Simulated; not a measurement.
# A convergence test on PbS (Galena): k mesh of the density

How far can the k mesh of the density be lowered for the gap of PbS (Galena)?

Program: an electronic-structure code. Level of theory: DFT, PBE, plane waves, PAW; PAW set soft_1. Results are calculated unless marked as measured.

The database entry behind the starting cell differs from later determinations by our own check (about 0.1 % short), so it need not match the best structure at ambient conditions.

### Step 1. Starting point

Symmetry: Fm-3m, No. 225, cubic system. Conventional cell: a = 5.931 Å, b = 5.931 Å, c = 5.931 Å, α = 90.00°, β = 90.00°, γ = 90.00°. Pb has 6 S at 2.97 Å nearest. S has 6 Pb at 2.97 Å nearest. Farther neighbours and most contacts between anions are not listed.

The cell and positions come from the Crystallography Open Database and are kept as given unless a step says otherwise. Spin-orbit coupling is left out unless a step names it.

### Step 2. k mesh of the density: 2×2×2

The input, input.yaml:

```yaml
crystal:
  lattice:
    - [0.0, 2.96575, 2.96575]
    - [2.96575, 0.0, 2.96575]
    - [2.96575, 2.96575, 0.0]
  atoms:
    - { symbol: Pb, position: [0.0, 0.0, 0.0] }
    - { symbol: S, position: [0.5, 0.5, 0.5] }
kpoints:
  mp_grid: { grid: [2, 2, 2] }
  band_path:
    path:
      - [0.0, 0.0, 0.0]
      - [0.5, 0.0, 0.5]
      - [0.625, 0.25, 0.625]
      - [0.375, 0.375, 0.75]
      - [0.5, 0.5, 0.5]
      - [0.5, 0.25, 0.75]
    npoints: 1
hamiltonian:
  xc: pbe
  pseudopotentials: { kind: paw, paw: { folder: soft_1 } }
scf:
  occupations: { method: fixed }
  n_extra_bands: 4
output:
  eigenvalues: true
```

On the command line:

```bash
$ dft run input.yaml --threads 24 --pin off --max-ram 82944MiB --backend cuda --events-out ev --progress --plain --runs-dir out --devices 1 --max-vram 78GiB
```

Numbers of over 12 decimals in the logs are rounded to 6 here.

Log:

```text
scf.n_extra_bands = 4 over 10 filled bands (N_el = 20.0): the run solves 14 bands
GPUs: using 1 of 1 available (devices: 1).
Engine: dft, aarch64-unknown-linux-gnu
Pseudopotentials: kind: paw
Pseudopotential: Pb, paw, valence charge 14, recommended cutoff 420 eV (normal), soft_1/Pb.paw
Pseudopotential: S, paw, valence charge 6, recommended cutoff 420 eV (normal), soft_1/S.paw
Functional definition: PBE
  parameter kappa = 0.804
  parameter beta = 0.066725
  exchange = pbe_x(kappa = kappa, mu = beta*pi^2/3)
  correlation = pbe_c(beta = beta)
device memory: the entry about to start is reckoned to put 1.4 GiB on a device that reports 181.8 GiB free (of which the cap on the GPU budget leaves the run 78.0 GiB)
GPU FFT provider: cuFFT
GPU libraries: cuBLAS 13.8.1, cuFFT 12.4.0, cuSOLVER 12.3.2
GPU matrix products: emulated (plane waves: as basis.precision tells), large ones in fixed point in workspaces of 1.00 GiB
Crystal: 2 atoms, lattice volume = 52.172 Å³
Basis set: ecut = 420 eV, 965 PW (Γ)
Bands: 14, of which v1, the nominal top of the filled ones, is band 10 counted from 1 (9 counted from 0)
Symmetry: 48 space group operations
Space group: Fm-3m (ITA 225), of the structure as read, at distance tolerance 3.7e-5 Å
k-points: 3 of 8
Non-local potential: Pb, projectors of the file, l = 0: 2, l = 1: 2, l = 2: 2, l = 3: 1
Non-local potential: S, projectors of the file, l = 0: 2, l = 1: 2, l = 2: 1
PAW form: soft (Blöchl's): semilocal exchange-correlation on the pseudo side does not see the compensation charge
PAW one-centre angular grid: Pb, 590 points (default); XC on 64 Gauss nodes
PAW one-centre angular grid: S, 110 points (default); XC on 64 Gauss nodes
Initial density: superposition of atomic densities (chi_scale 0.1, normalization cell, long waves kept (reshape's long-wave potential 0.00 eV rms))
Initial wavefunctions: pseudopotential atomic-orbital guess
GPU buffer pool allocated for 27000 grid points (all kernels)
GPU transforms: local potential and band sums: pruned to the plane-wave sphere, on 30×30×30
Functional: x = pbe(κ = 0.804, μ = 0.219515), c = pbe(β = 0.066725)
SCF iter   1: F=—  HF=-12811.277687 eV  |F-HF|=—  |Δ(HF+E_count)|=         —  Δρ=4.42e-2  dr2=2.22e0  ethr=3.10e-3  ⟨swp⟩=4.7  Hψ=213  notcnv=0  defer=1
preconditioner: auto → none  [insulator: Δε(μ)=0.743 eV  Ē_g=15.328 eV  n_scr=14 (ndim 8)  ℏωp=23.0 eV  f_vac=0.000  ε∞_Penn≈3.2]
SCF iter   2: F=—  HF=-12810.671041 eV  |F-HF|=—  |Δ(HF+E_count)|=   6.07e-1  Δρ=3.46e-2  dr2=1.05e0  ethr=3.10e-3  ⟨swp⟩=3.0  Hψ=101  notcnv=0  defer=3
SCF iter   3: F=—  HF=-12810.638534 eV  |F-HF|=—  |Δ(HF+E_count)|=   3.25e-2  Δρ=1.72e-2  dr2=2.46e-1  ethr=3.10e-3  ⟨swp⟩=2.3  Hψ=78  notcnv=0  defer=3
SCF iter   4: F=—  HF=-12810.603912 eV  |F-HF|=—  |Δ(HF+E_count)|=   3.46e-2  Δρ=8.26e-3  dr2=5.07e-2  ethr=1.23e-3  ⟨swp⟩=2.0  Hψ=60  notcnv=0  defer=1
SCF iter   5: F=—  HF=-12810.600722 eV  |F-HF|=—  |Δ(HF+E_count)|=   3.19e-3  Δρ=3.37e-3  dr2=9.10e-3  ethr=2.54e-4  ⟨swp⟩=2.7  Hψ=63  notcnv=0  defer=4
SCF iter   6: F=—  HF=-12810.599992 eV  |F-HF|=—  |Δ(HF+E_count)|=   7.30e-4  Δρ=2.08e-3  dr2=3.40e-3  ethr=4.55e-5  ⟨swp⟩=2.0  Hψ=59  notcnv=0  defer=3
SCF iter   7: F=—  HF=-12810.599643 eV  |F-HF|=—  |Δ(HF+E_count)|=   3.49e-4  Δρ=8.75e-4  dr2=6.15e-4  ethr=1.70e-5  ⟨swp⟩=2.3  Hψ=59  notcnv=0  defer=3
SCF iter   8: F=—  HF=-12810.599555 eV  |F-HF|=—  |Δ(HF+E_count)|=   8.77e-5  Δρ=2.78e-4  dr2=6.17e-5  ethr=3.07e-6  ⟨swp⟩=2.0  Hψ=57  notcnv=0  defer=3
SCF iter   9: F=—  HF=-12810.599558 eV  |F-HF|=—  |Δ(HF+E_count)|=   3.21e-6  Δρ=4.92e-5  dr2=1.99e-6  ethr=3.08e-7  ⟨swp⟩=2.3  Hψ=55  notcnv=0
SCF iter  10: F=-12810.599558 eV  HF=-12810.599558 eV  |F-HF|=4.98e-9  |Δ(HF+E_count)|=   2.72e-7  Δρ=4.12e-6  dr2=1.01e-8  ethr=5.00e-10  ⟨swp⟩=4.3  Hψ=228  notcnv=0
SCF 1 converged in 10 iterations: F = -12810.599558 eV  dr2 = 1.01e-8
[...]
device memory: the entry about to start is reckoned to put 1.5 GiB on a device that reports 182.5 GiB free (of which the cap on the GPU budget leaves the run 78.0 GiB)
NSCF: frozen V_eff on 6 k-points
SCF converged after 10 iterations
Free energy (F): -12810.599558 eV
Harris-Foulkes:  -12810.599558 eV  (|F-HF|=4.98e-9)
Internal energy: -12810.599558 eV  (E = F + TS)
E sigma→0 (E₀):  -12810.599558 eV
Fermi energy:    8.903455 eV
--- Per-component energies (eV) ---
  E_band       = -49.923220
  E_kinetic    = 401.162173
  E_local      = -1190.675266  (includes V_loc(G=0)·N_el)
  E_nonlocal   = 338.947197
  E_hartree    = 447.933613
  E_xc         = -297.918845
  E_vxc        = -224.286811  (∫ρ·V_xc dr)
  E_paw        = -10996.692021  (= ΣΔE_a)
  E_vpaw       = -270.938572  (= ΣTr[D̂ρ^β])
  E_aug_tail   = -0.000006  (compensation charges beyond the density's cutoff)
  E_ewald      = -1513.356403
  E_smearing   = -0.000000  (= −TS)
  E_closure    = -0.000000  (closes the sum)
  Σ components = -12810.599558   (vs F -12810.599558, Δ=0.00e0)
--- Band table (eV) ---
  k-point 0: bands = [... 6 lower, 2.6937, 6.8312, 6.8312, 6.8312, 13.7887, 13.7887, 13.7887, 15.4144]
  k-point 1: bands = [... 6 lower, -0.3017, 7.2647, 7.2647, 8.9035, 9.0422, 10.5335, 10.5335, 17.4450]
  k-point 2: bands = [... 6 lower, 1.3091, 3.6098, 5.4557, 5.4557, 12.5395, 14.4294, 14.4294, 14.5121]
```

The job ended after 1.3 s (1 × NVIDIA GB200 (shared by 2 runs) with 24 threads of Arm Neoverse V2, shared host; peak memory 1 GiB; 1.5 s of CPU time).

Numbers from this step:

```
gap                  : 0.1387 eV
valence top at       : L
conduction bottom at : L
least direct gap     : 0.1387 eV
```

The gap is direct, at (0.500, 0.500, 0.500).

### Step 3. k mesh of the density: 4×4×4

Edit input.yaml of step 2 so:

```diff
@@ -9,3 +9,3 @@
 kpoints:
-  mp_grid: { grid: [2, 2, 2] }
+  mp_grid: { grid: [4, 4, 4] }
   band_path:
```

Log:

```text
[...]
GPUs: using 1 of 1 available (devices: 1).
[...]
GPU FFT provider: cuFFT
GPU libraries: cuBLAS 13.8.1, cuFFT 12.4.0, cuSOLVER 12.3.2
[...]
Crystal: 2 atoms, lattice volume = 52.172 Å³
Basis set: ecut = 420 eV, 965 PW (Γ)
Bands: 14, of which v1, the nominal top of the filled ones, is band 10 counted from 1 (9 counted from 0)
Symmetry: 48 space group operations
[...]
Fermi energy:    8.565214 eV
[...]
--- Band table (eV; the first three rows and the last of 8) ---
  k-point 0: bands = [... 6 lower, 2.5299, 6.3922, 6.3922, 6.3922, 13.7847, 13.7847, 13.7847, 15.2684]
  k-point 1: bands = [... 6 lower, 1.1047, 6.5523, 6.5523, 7.3951, 10.9217, 11.7841, 11.7841, 15.4183]
  k-point 2: bands = [... 6 lower, -0.2826, 6.7827, 6.7827, 8.5652, 8.9303, 10.5290, 10.5290, 17.2231]
  k-point 7: bands = [... 6 lower, 0.6199, 4.1387, 4.1387, 7.5375, 10.7584, 13.2268, 13.2268, 16.7175]
[key lines of the parts left out:]
SCF converged after 7 iterations
Free energy (F): -12811.962961 eV
```

The job ended after 1.7 s (1 × NVIDIA GB200 (shared by 2 runs) with 24 threads; peak memory 0.95 GiB; 1.9 s of CPU time).

Numbers from this step:

- gap: 0.3651 eV
- valence top at: L
- conduction bottom at: L
- least direct gap: 0.3651 eV

The gap is 0.365 eV, +0.226 eV from the run before at this level.

### Step 4. k mesh of the density: 6×6×6 (the default)

input.yaml, the sections that differ from step 3:

```yaml
kpoints:
  mp_grid: { grid: [6, 6, 6] }
  band_path:
    path:
      - [[0.0, 0.0, 0.0], [0.5, 0.0, 0.5], [0.625, 0.25, 0.625]]
      - [[0.375, 0.375, 0.75], [0.0, 0.0, 0.0], [0.5, 0.5, 0.5], [0.5, 0.25, 0.75], [0.5, 0.0, 0.5]]
    npoints: 10
scf:
  occupations: { method: fermi_dirac, width: 0.02 }
  n_extra_bands: 4
# crystal, hamiltonian, output: as in step 3
```

Log:

```text
[...]
GPUs: using 1 of 1 available (devices: 1).
[...]
GPU FFT provider: cuFFT
GPU libraries: cuBLAS 13.8.1, cuFFT 12.4.0, cuSOLVER 12.3.2
[...]
Crystal: 2 atoms, lattice volume = 52.172 Å³
Basis set: ecut = 420 eV, 965 PW (Γ)
Bands: 14, of which v1, the nominal top of the filled ones, is band 10 counted from 1 (9 counted from 0)
Symmetry: 48 space group operations
[...]
Fermi energy:    8.747921 eV
[...]
--- Band table (eV; the first three rows and the last of 16) ---
  k-point 0: bands = [... 6 lower, 2.5299, 6.3906, 6.3906, 6.3906, 13.7847, 13.7847, 13.7847, 15.2683]
  k-point 1: bands = [... 6 lower, 1.7801, 6.4642, 6.4642, 6.9416, 11.9816, 12.5835, 12.5835, 15.2326]
  k-point 2: bands = [... 6 lower, 0.4375, 6.6541, 6.6541, 7.8314, 10.0392, 11.1237, 11.1237, 15.9280]
  k-point 15: bands = [... 6 lower, 0.7763, 3.7339, 4.5933, 6.7597, 11.7311, 12.8180, 13.6648, 15.4395]
[key lines of the parts left out:]
SCF converged after 6 iterations
Free energy (F): -12811.978533 eV
```

The job ended after 1.8 s (1 × NVIDIA GB200 (shared by 2 runs) with 24 threads; peak memory 1 GiB).

This step gave:

```
gap                  : 0.3666 eV
valence top at       : L
conduction bottom at : L
least direct gap     : 0.3666 eV
```

The gap is 0.367 eV, +0.002 eV from the run before at this level.

### Step 5. k mesh of the density: 10×10×10

input.yaml, the sections that differ from step 4:

```yaml
kpoints:
  mp_grid: { grid: [10, 10, 10] }
  band_path:
    path:
      - [0.0, 0.0, 0.0]
      - [0.5, 0.0, 0.5]
      - [0.625, 0.25, 0.625]
      - [0.375, 0.375, 0.75]
      - [0.5, 0.5, 0.5]
      - [0.5, 0.25, 0.75]
    npoints: 1
scf:
  occupations: { method: fixed }
  n_extra_bands: 4
# crystal, hamiltonian, output: as in step 4
```

Log:

```text
[...]
GPUs: using 1 of 1 available (devices: 1).
[...]
GPU FFT provider: cuFFT
GPU libraries: cuBLAS 13.8.1, cuFFT 12.4.0, cuSOLVER 12.3.2
[...]
Crystal: 2 atoms, lattice volume = 52.172 Å³
Basis set: ecut = 420 eV, 965 PW (Γ)
Bands: 14, of which v1, the nominal top of the filled ones, is band 10 counted from 1 (9 counted from 0)
Symmetry: 48 space group operations
[...]
Fermi energy:    8.567248 eV
[...]
--- Band table (eV; the first three rows and the last of 47) ---
  k-point 0: bands = [... 6 lower, 2.5311, 6.3939, 6.3939, 6.3939, 13.7847, 13.7847, 13.7847, 15.2695]
  k-point 1: bands = [... 6 lower, 2.2296, 6.4207, 6.4207, 6.6225, 12.8959, 13.2325, 13.2325, 15.2568]
  k-point 2: bands = [... 6 lower, 1.5188, 6.4989, 6.4989, 7.1243, 11.5408, 12.2539, 12.2539, 15.2733]
  k-point 46: bands = [... 6 lower, 0.6780, 3.8853, 4.4145, 7.2070, 11.1626, 12.9742, 13.4963, 15.9131]
[key lines of the parts left out:]
SCF converged after 8 iterations
Free energy (F): -12811.976540 eV
```

Wall time 2 s (1 × NVIDIA GB200 (shared by 2 runs) with 24 threads); peak memory 0.98 GiB.

This step gave:

```
gap                  : 0.3651 eV
valence top at       : L
conduction bottom at : L
least direct gap     : 0.3651 eV
```

The gap is 0.365 eV, −0.002 eV from the run before at this level.

### Step 6. The series

Differences are against the last row; a negative gap means that bands overlap, and a run with a band path holds that path's time. Times are wall times on 1 × NVIDIA GB200 (shared by 2 runs) with 24 threads of Arm Neoverse V2, shared host, good to a factor of about two.

```csv
k mesh of the density,gap (eV),direct gap (eV),gap error (eV),energy error (meV/atom),irreducible k,time
2×2×2,0.139,0.139,−0.226,+688.5,3,1.3 s
4×4×4,0.365,0.365,−0.0001,+6.8,8,1.7 s
6×6×6,0.367,0.367,+0.002,−1.0,16,1.8 s
10×10×10,0.365,0.365,+0.000,+0.0,47,2 s
```

### Step 7. What came out

- 2×2×2: 0.139 eV
- 4×4×4: 0.365 eV
- 6×6×6: 0.367 eV
- 10×10×10: 0.365 eV

What this shows: The gap holds to 0.02 eV from 4×4×4 on. At 2×2×2 the gap is off by −0.226 eV and the energy by +688 meV/atom. The gap is read over the mesh and added points near the edges, so meshes differ mainly through the density and, for a hybrid, the exchange operator.

[Paths, hosts, dates, memory and timing lines, banners, echoed tables and standing remarks are left out of the program output.]

[Logs are printed without paths, hosts, clocks, repeated set-up lines and the standing remarks that a program may print on its own settings, such as how far it seeks lower states.]

[Runs of the session that timed out or met a known fault of the program may be left out.]

[Cells called generated may have been cut or substituted from an entry of the Crystallography Open Database or the Materials Project.]

[Hosts, paths, dates, database ids (printed as entryN), source tags and the programs' standing remarks are cut or masked in the printed files.]
